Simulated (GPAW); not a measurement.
# SrMg2Sb2 (P-3m1): G0W0 on several meshes in GPAW

How does the mesh move the gap of SrMg2Sb2 (P-3m1)?

Calculated with GPAW 26.7.0; LDA and many-body steps on it, plane waves.

**1. The structure**

Symmetry: P-3m1, No. 164, trigonal system. The conventional cell has a = 4.700 Å, b = 4.700 Å, c = 7.830 Å, α = 90.00°, β = 90.00°, γ = 120.00°. Nearest to Sr lie 6 Sb at 3.38 Å. Nearest to Mg lie 4 Sb at 2.86 to 2.91 Å. Sb has 4 Mg at 2.86 to 2.91 Å and 3 Sr at 3.38 Å nearest. Farther neighbours are not listed.

Structure file:

```cif
data_structure
_symmetry_space_group_name_H-M 'P 1'
_symmetry_Int_Tables_number 1
_cell_length_a 4.7000
_cell_length_b 4.7000
_cell_length_c 7.8300
_cell_angle_alpha 90.000
_cell_angle_beta 90.000
_cell_angle_gamma 120.000
_cell_volume 149.79
loop_
_atom_site_label
_atom_site_type_symbol
_atom_site_fract_x
_atom_site_fract_y
_atom_site_fract_z
_atom_site_occupancy
Sr1 Sr 0.00000 0.00000 0.00000 1
Mg2 Mg 0.33333 0.66667 0.62860 1
Mg3 Mg 0.66667 0.33333 0.37140 1
Sb4 Sb 0.33333 0.66667 0.25710 1
Sb5 Sb 0.66667 0.33333 0.74290 1
```

The cell and positions come from the Crystallography Open Database and are kept as given unless a step says otherwise. Spin-orbit coupling is left out unless a step names it.

**2. Empty states on the mesh, 3×3×2 mesh, 253 bands**

This step: GPAW 26.7.0; DFT, LDA, plane waves, PAW.

The sums over transitions need many empty states on a uniform mesh; this step solves for them.

The input, run.py:

```python
import json
import numpy as np
from gpaw.mpi import world
from gpaw import GPAW

calc = GPAW('gs.gpw').fixed_density(kpts={'size': (3, 3, 2), 'gamma': True},
    parallel={'domain': 1, 'band': 1},
    txt='nscf.txt')
calc.diagonalize_full_hamiltonian(nbands=253)
calc.write('full.gpw', mode='all')
res = {}
kpts = calc.get_ibz_k_points()
res['kpts'] = kpts
res['eigenvalues'] = [calc.get_eigenvalues(kpt=k) for k in range(len(kpts))]
res['n_electrons'] = calc.get_number_of_electrons()

if world.rank == 0:
    with open('result.json', 'w') as f:
        json.dump(res, f, default=lambda x: x.tolist())
```

Started as:

```
> mpirun -n 4 gpaw python run.py
```

Numbers of over 12 decimals in the logs are rounded to 6 here.

The program printed:

```text
Diagonalizing LCAO Hamiltonian
Converting LCAO to pw mode
convergence criteria:
- Maximum integral of absolute [eigenst]ate change: 4e-08 eV^2 / valence electron
maximum number of iterations: 100

SCF iterations
|iter     |     time |      energy | eigst |  dens |
|iter:   1|  |             | +1.30 |       |
|iter:   2|  |             | +0.64 |       |
|iter:   3|  |             | +0.18 |       |
[...]
|iter:  48|  |             | -5.37 |       |
|iter:  49|  |             | -5.41 |       |
[... further lines of this kind ...]
|iter:  72|  |             | -7.61c|       |
SCF steps: 72
  __  _  _
 | _ |_)|_||  |
 |__||  | ||/\| - 26.7.0

Input parameters:
  mode=PW(ecut=450.000000),
  convergence={'density': 1e-06, 'bands': -3},
  gpts=array([24, 24, 40]),
  kpts=MonkhorstPack(size=(3, 3, 2), gamma=True),
  maxiter=100,
  nbands=38,
  occupations=Occupations(name='fermi-dirac', width=0.001, fixmagmom=False),
  parallel={'domain': 1, 'band': 1},
  xc=XC(name='LDA')
Matrix size: 3237x3237
# Writing to full.gpw (mode='all')
  [... matrices ...]

timing:  # [seconds]
  Total: 59.148  # ━━━━━━━━━━━━━━━━━━━━━━━━━━━━━━━━━━━━━━━━━━━━━━━━━━━━━━━━━━
```

It took 83 s on 4 MPI ranks of Arm Neoverse V1, shared host; peak memory 3.5 GiB; 5.5 min of CPU time.

Numbers from this step:

- gap: 1.225 eV
- k of the valence top: 0, 0, 0
- k of the conduction bottom: 0.3333, 0, 0
- least direct gap: 1.535 eV
- k points computed: 6
- lowest point of the top converged band, above the valence top: 65.5748 eV

On this mesh the gap is 1.225 eV.

**3. 3×3×2**

G0W0 replaces the xc potential by the self-energy, built once from these orbitals. Only a window of levels is corrected, while the sums run over the empty bands that the input names.

This step: G0W0 on LDA, plane waves, PAW.

The input, run.py:

```python
import json
import numpy as np
from gpaw.mpi import world
from gpaw.response.g0w0 import G0W0

gw = G0W0('full.gpw',
    filename='gw',
    kpts=[0, 2],
    bands=(28, 32),
    ecut=48,
    nbands=113,
    integrate_gamma='WS',
    ppa=True)
gw.calculate()
res = {mode: {k: v for k, v in r.items() if k != 'sigma_eskwn'}
       for mode, r in gw.all_results.items()}

if world.rank == 0:
    with open('result.json', 'w') as f:
        json.dump(res, f, default=lambda x: x.tolist())
```

Started as:

```
> mpirun -n 4 gpaw python run.py
```

The program printed:

```text
Using integrator: PointIntegrator
FrequencyGridDescriptor(from 0.000+0.000j to 0.000+27.211j eV, 2 points)
Nonperiodic BCs:  [False False False]
Using integrator: PointIntegrator
FrequencyGridDescriptor(from 0.000+0.000j to 0.000+27.211j eV, 2 points)
Nonperiodic BCs:  [False False False]
  ___  _ _ _
 |   || | | |
 | | || | | |
 |__ ||_____|
 |___|

BZ k-points: Symmetries present (total): 12

  [... matrices ...]
18 k-points: 3 x 3 x 2 Monkhorst-Pack grid + [0.000000,0.000000,1/4]
6 k-points in the irreducible part of the Brillouin zone
       k-points in crystal coordinates                weights
   0:     0.00000000    0.00000000    0.00000000          1/18
   1:     0.00000000    0.00000000    0.50000000          1/18
   2:     0.33333333    0.00000000    0.00000000          6/18
   3:     0.33333333    0.00000000    0.50000000          6/18
   4:     0.33333333    0.33333333    0.00000000          2/18
   5:     0.33333333    0.33333333    0.50000000          2/18

Distributing spins, k-points and bands (1 x 2 x 4) over 4 processes
Number of blocks: 1

Quasi particle states:
k-points (IBZ indices): [0, 2]
Band range: (28, 32)
  [... matrices ...]
Computational parameters:
Plane wave cut-off: 48 eV
Number of bands: 113
Coulomb cutoff: None
Broadening: 0.1 eV

fxc modes: GW
Kernel: RPA
Using Godby-Needs plasmon-pole approximation:
  Fitting energy: i*E0, E0 = 1.000 Hartree
Summing all q:

Calculating screened Coulomb potential
No Coulomb truncation
FrequencyGridDescriptor(from 0.000+0.000j to 0.000+27.211j eV, 2 points)
Removing empty qpoint cache files...

Calculating chi0 body with:
    Ground state adapter containing:
    Number of spins: 1
    Number of kpoints: 18
    Number of irreducible kpoints: 6
    Number of completely occupied states: 30
    Number of partially occupied states: 30
    Occupied states memory: 10.546875 M / cpu

    Linear response parametrization:
    q_c: [0.0, 0.0, 0.0]
    Number of frequency points: 2
    Planewave cutoff: 48.0
    Number of bands: 113
    Number of planewaves: 111
    Broadening (eta): 1e-06
    comm.size: 4
    kncomm.size: 4
    blockcomm.size: 1

    Memory estimate of potentially large arrays:
        chi0_wGG: 0.376007 M / cpu
Integrating chi0 body.

Symmetries of q_c:
    Direct symmetries (Uq -> q): 12
    Indirect symmetries (TUq -> q): 0
In total 12 allowed symmetries.

  [... matrices ...]
6 groups of equivalent kpoints. 66.666667% reduction.

Integral kind: response function
Integrating chi0 head and wings.

Symmetries of q_c:
    Direct symmetries (Uq -> q): 12
    Indirect symmetries (TUq -> q): 0
In total 12 allowed symmetries.

  [... matrices ...]
6 groups of equivalent kpoints. 66.666667% reduction.

Integral kind: response function wings

Calculating chi0 body with:
    Ground state adapter containing:
    Number of spins: 1
    Number of kpoints: 18
    Number of irreducible kpoints: 6
    Number of completely occupied states: 30
    Number of partially occupied states: 30
    Occupied states memory: 10.546875 M / cpu

[... the further q-points ...]

Results:
f:      Occupation numbers
eps:     KS-eigenvalues [eV]
vxc:     KS vxc [eV]
exx:     Exact exchange [eV]
sigma:   Self-energies [eV]
dsigma:  Self-energy derivatives
Z:       Renormalization factors
qp:      QP-energies [eV]

k-point 0 (0): (0.000, 0.000, 0.000)                GW
band       f     eps     vxc     exx   sigma  dsigma       Z      qp
                                                                   GW
  28   1.000   4.234 -12.843 -14.151   1.421  -0.272   0.786   4.323
  29   1.000   4.234 -12.843 -14.151   1.421  -0.272   0.786   4.323
  30   0.000   5.769 -10.773  -6.592  -3.324  -0.265   0.790   6.446
  31   0.000   5.822 -11.877  -7.437  -3.296  -0.256   0.796   6.733

k-point 1 (2): (0.333, 0.000, 0.000)                GW
band       f     eps     vxc     exx   sigma  dsigma       Z      qp
                                                                   GW
  28   1.000   3.240 -11.894 -13.218   1.361  -0.282   0.780   3.269
  29   1.000   3.420 -12.240 -13.706   1.498  -0.282   0.780   3.445
  30   0.000   5.459  -9.460  -5.395  -3.392  -0.260   0.794   5.993
  31   0.000   6.846 -10.739  -6.257  -3.546  -0.263   0.792   7.587
```

Run time: 25 s. Hardware: 4 MPI ranks; peak memory 1.5 GiB; 99 s of CPU time.

Numbers from this step:

```yaml
g0w0_gap_on_the_points_computed: 1.670 eV
least_direct_g0w0_gap_on_the_computed_points: 2.123 eV
z_at_the_valence_top: 0.7860
z_at_the_conduction_bottom: 0.7940
starting_gap_on_the_mesh: 1.225 eV
k_of_the_valence_top: 0, 0, 0
k_of_the_conduction_bottom: 0.3333, 0, 0
```

The gap on the mesh goes from 1.22 eV to 1.67 eV, a correction of +0.45 eV.

**4. Empty states on the mesh, 3×3×1 mesh, 123 bands**

This step: DFT, LDA, plane waves, PAW.

The input, run.py:

```python
import json
import numpy as np
from gpaw.mpi import world
from gpaw import GPAW

calc = GPAW('gs.gpw').fixed_density(kpts={'size': (3, 3, 1), 'gamma': True},
    nbands=143,
    convergence={'bands': 123},
    txt='nscf.txt')
calc.write('full.gpw', mode='all')
res = {}
kpts = calc.get_ibz_k_points()
res['kpts'] = kpts
res['eigenvalues'] = [calc.get_eigenvalues(kpt=k) for k in range(len(kpts))]
res['n_electrons'] = calc.get_number_of_electrons()

if world.rank == 0:
    with open('result.json', 'w') as f:
        json.dump(res, f, default=lambda x: x.tolist())
```

Started as:

```
> mpirun -n 4 gpaw python run.py
```

The program printed:

```text
Diagonalizing LCAO Hamiltonian
Converting LCAO to pw mode
convergence criteria:
- Maximum integral of absolute [eigenst]ate change: 4e-08 eV^2 / valence electron
maximum number of iterations: 100

SCF iterations
|iter     |     time |      energy | eigst |  dens |
|iter:   1|  |             | +3.75 |       |
|iter:   2|  |             | +2.49 |       |
|iter:   3|  |             | +1.51 |       |
[...]
|iter:  13|  |             | -6.71 |       |
|iter:  14|  |             | -7.17 |       |
|iter:  15|  |             | -7.61c|       |
SCF steps: 15
  __  _  _
 | _ |_)|_||  |
 |__||  | ||/\| - 26.7.0

Input parameters:
  mode=PW(ecut=450.000000),
  convergence={'bands': 123},
  gpts=array([24, 24, 40]),
  kpts=MonkhorstPack(size=(3, 3, 1), gamma=True),
  maxiter=100,
  nbands=143,
  occupations=Occupations(name='fermi-dirac', width=0.001, fixmagmom=False),
  parallel={},
  xc=XC(name='LDA')
# Writing to full.gpw (mode='all')
  [... matrices ...]

timing:  # [seconds]
  Total: 0.046  # ━━━━━━━━━━━━━━━━━━━━━━━━━━━━━━━━━━━━━━━━━━━━━━━━━━━━━━━━━━━
```

Run time: 16 s. Hardware: 4 MPI ranks; peak memory 0.73 GiB.

This step gave:

```
gap                                                           : 1.225 eV
k of the valence top                                          : 0, 0, 0
k of the conduction bottom                                    : 0.3333, 0, 0
least direct gap                                              : 1.535 eV
k points computed                                             : 3
lowest point of the top converged band, above the valence top : 34.78 eV
```

On this mesh the gap is 1.225 eV.

**5. 3×3×1**

This step: G0W0 on LDA, plane waves, PAW.

The input, run.py:

```python
import json
import numpy as np
from gpaw.mpi import world
from gpaw.response.g0w0 import G0W0

gw = G0W0('full.gpw',
    filename='gw',
    kpts=[0, 1],
    bands=(28, 32),
    ecut=48,
    nbands=113,
    integrate_gamma='WS',
    ppa=True)
gw.calculate()
res = {mode: {k: v for k, v in r.items() if k != 'sigma_eskwn'}
       for mode, r in gw.all_results.items()}

if world.rank == 0:
    with open('result.json', 'w') as f:
        json.dump(res, f, default=lambda x: x.tolist())
```

Started as:

```
> mpirun -n 4 gpaw python run.py
```

The program printed:

```text
Using integrator: PointIntegrator
FrequencyGridDescriptor(from 0.000+0.000j to 0.000+27.211j eV, 2 points)
Nonperiodic BCs:  [False False False]
Using integrator: PointIntegrator
FrequencyGridDescriptor(from 0.000+0.000j to 0.000+27.211j eV, 2 points)
Nonperiodic BCs:  [False False False]
  ___  _ _ _
 |   || | | |
 | | || | | |
 |__ ||_____|
 |___|

BZ k-points: Symmetries present (total): 12

  [... matrices ...]
9 k-points: 3 x 3 x 1 Monkhorst-Pack grid
3 k-points in the irreducible part of the Brillouin zone
       k-points in crystal coordinates                weights
   0:     0.00000000    0.00000000    0.00000000          1/9
   1:     0.33333333    0.00000000    0.00000000          6/9
   2:     0.33333333    0.33333333    0.00000000          2/9

Distributing spins, k-points and bands (1 x 2 x 4) over 4 processes
Number of blocks: 1

Quasi particle states:
k-points (IBZ indices): [0, 1]
Band range: (28, 32)
  [... matrices ...]
Computational parameters:
Plane wave cut-off: 48 eV
Number of bands: 113
Coulomb cutoff: None
Broadening: 0.1 eV

fxc modes: GW
Kernel: RPA
Using Godby-Needs plasmon-pole approximation:
  Fitting energy: i*E0, E0 = 1.000 Hartree
Summing all q:

Calculating screened Coulomb potential
No Coulomb truncation
FrequencyGridDescriptor(from 0.000+0.000j to 0.000+27.211j eV, 2 points)
Removing empty qpoint cache files...

Calculating chi0 body with:
    Ground state adapter containing:
    Number of spins: 1
    Number of kpoints: 9
    Number of irreducible kpoints: 3
    Number of completely occupied states: 30
    Number of partially occupied states: 30
    Occupied states memory: 10.546875 M / cpu

    Linear response parametrization:
    q_c: [0.0, 0.0, 0.0]
    Number of frequency points: 2
    Planewave cutoff: 48.0
    Number of bands: 113
    Number of planewaves: 111
    Broadening (eta): 1e-06
    comm.size: 4
    kncomm.size: 4
    blockcomm.size: 1

    Memory estimate of potentially large arrays:
        chi0_wGG: 0.376007 M / cpu
Integrating chi0 body.

Symmetries of q_c:
    Direct symmetries (Uq -> q): 12
    Indirect symmetries (TUq -> q): 0
In total 12 allowed symmetries.

  [... matrices ...]
3 groups of equivalent kpoints. 66.666667% reduction.

Integral kind: response function
Integrating chi0 head and wings.

Symmetries of q_c:
    Direct symmetries (Uq -> q): 12
    Indirect symmetries (TUq -> q): 0
In total 12 allowed symmetries.

  [... matrices ...]
3 groups of equivalent kpoints. 66.666667% reduction.

Integral kind: response function wings

Calculating chi0 body with:
    Ground state adapter containing:
    Number of spins: 1
    Number of kpoints: 9
    Number of irreducible kpoints: 3
    Number of completely occupied states: 30
    Number of partially occupied states: 30
    Occupied states memory: 10.546875 M / cpu

[... the further q-points ...]

Results:
f:      Occupation numbers
eps:     KS-eigenvalues [eV]
vxc:     KS vxc [eV]
exx:     Exact exchange [eV]
sigma:   Self-energies [eV]
dsigma:  Self-energy derivatives
Z:       Renormalization factors
qp:      QP-energies [eV]

k-point 0 (0): (0.000, 0.000, 0.000)                GW
band       f     eps     vxc     exx   sigma  dsigma       Z      qp
                                                                   GW
  28   1.000   4.234 -12.843 -14.197   1.509  -0.277   0.783   4.356
  29   1.000   4.234 -12.843 -14.197   1.509  -0.277   0.783   4.356
  30   0.000   5.769 -10.773  -6.668  -3.300  -0.270   0.788   6.403
[...]
k-point 1 (1): (0.333, 0.000, 0.000)                GW
band       f     eps     vxc     exx   sigma  dsigma       Z      qp
                                                                   GW
[...]
30   0.000   5.459  -9.460  -5.381  -3.431  -0.264   0.791   5.971
  31   0.000   6.846 -10.739  -6.182  -3.645  -0.270   0.788   7.564
```

Run time: 12 s. Hardware: 4 MPI ranks; peak memory 1.5 GiB; 47 s of CPU time.

This step gave:

```yaml
g0w0_gap_on_the_points_computed: 1.615 eV
least_direct_g0w0_gap_on_the_computed_points: 2.047 eV
z_at_the_valence_top: 0.7829
z_at_the_conduction_bottom: 0.7911
starting_gap_on_the_mesh: 1.225 eV
k_of_the_valence_top: 0, 0, 0
k_of_the_conduction_bottom: 0.3333, 0, 0
```

Against G0W0 in GPAW (3×3×2 mesh, 113 bands, screening to 48 eV, Godby-Needs plasmon pole), the gap moves by −0.055 eV.

**6. The runs together**

Times are wall times on 4 MPI ranks of Arm Neoverse V1, shared host, good to a factor of about two.

| run | mesh | bands | screening cutoff (eV) | DFT gap (eV) | gap on the mesh (eV) | direct (eV) | time |
| --- | --- | --- | --- | --- | --- | --- | --- |
| 3×3×2 | 3×3×2 | 113 | 48 | 1.225 | 1.670 | 2.123 | 25 s |
| 3×3×1 | 3×3×1 | 113 | 48 | 1.225 | 1.615 | 2.047 | 12 s |

**7. What came out**

| Item | Value |
| --- | --- |
| 3×3×2 | 1.670 eV |
| 3×3×1 | 1.615 eV |
| known limits | not at the basis limit; no spin-orbit coupling; coarse k mesh |

What this shows: 3×3×1: −0.055 eV against 3×3×2. Bands and cutoff are finite, so the gap is not at the basis limit. The miss can reach some tenths of an eV and take either sign; the mesh is an error of its own. These stock PAW sets were not made for GW. In the G0W0 runs levels were corrected at 2 k points alone, so a gap called «on the mesh» is the least over those, and an edge elsewhere would be missed. A denser mesh or path gives a starting gap of 0.94 eV: the GW mesh misses a band edge, so its gaps are not the fundamental one. The 3×3×2 mesh is coarse for this cell, which bears on the long-range parts of exchange and screening. Mesh or cutoff lie under what a gap needs, so these runs test behaviour and cost; their gaps are not to be quoted. The many-body steps are scalar-relativistic: spin-orbit coupling is not in them.

[Paths, hosts, dates, memory and timing lines, banners, echoed tables and standing remarks are left out of the program output.]

[Logs are printed without paths, hosts, clocks, repeated set-up lines and the standing remarks that a program may print on its own settings, such as how far it seeks lower states.]

[Runs of the session that timed out or met a known fault of the program may be left out.]

[Hosts, paths, dates, database ids (printed as entryN), source tags and the programs' standing remarks are cut or masked in the printed files.]
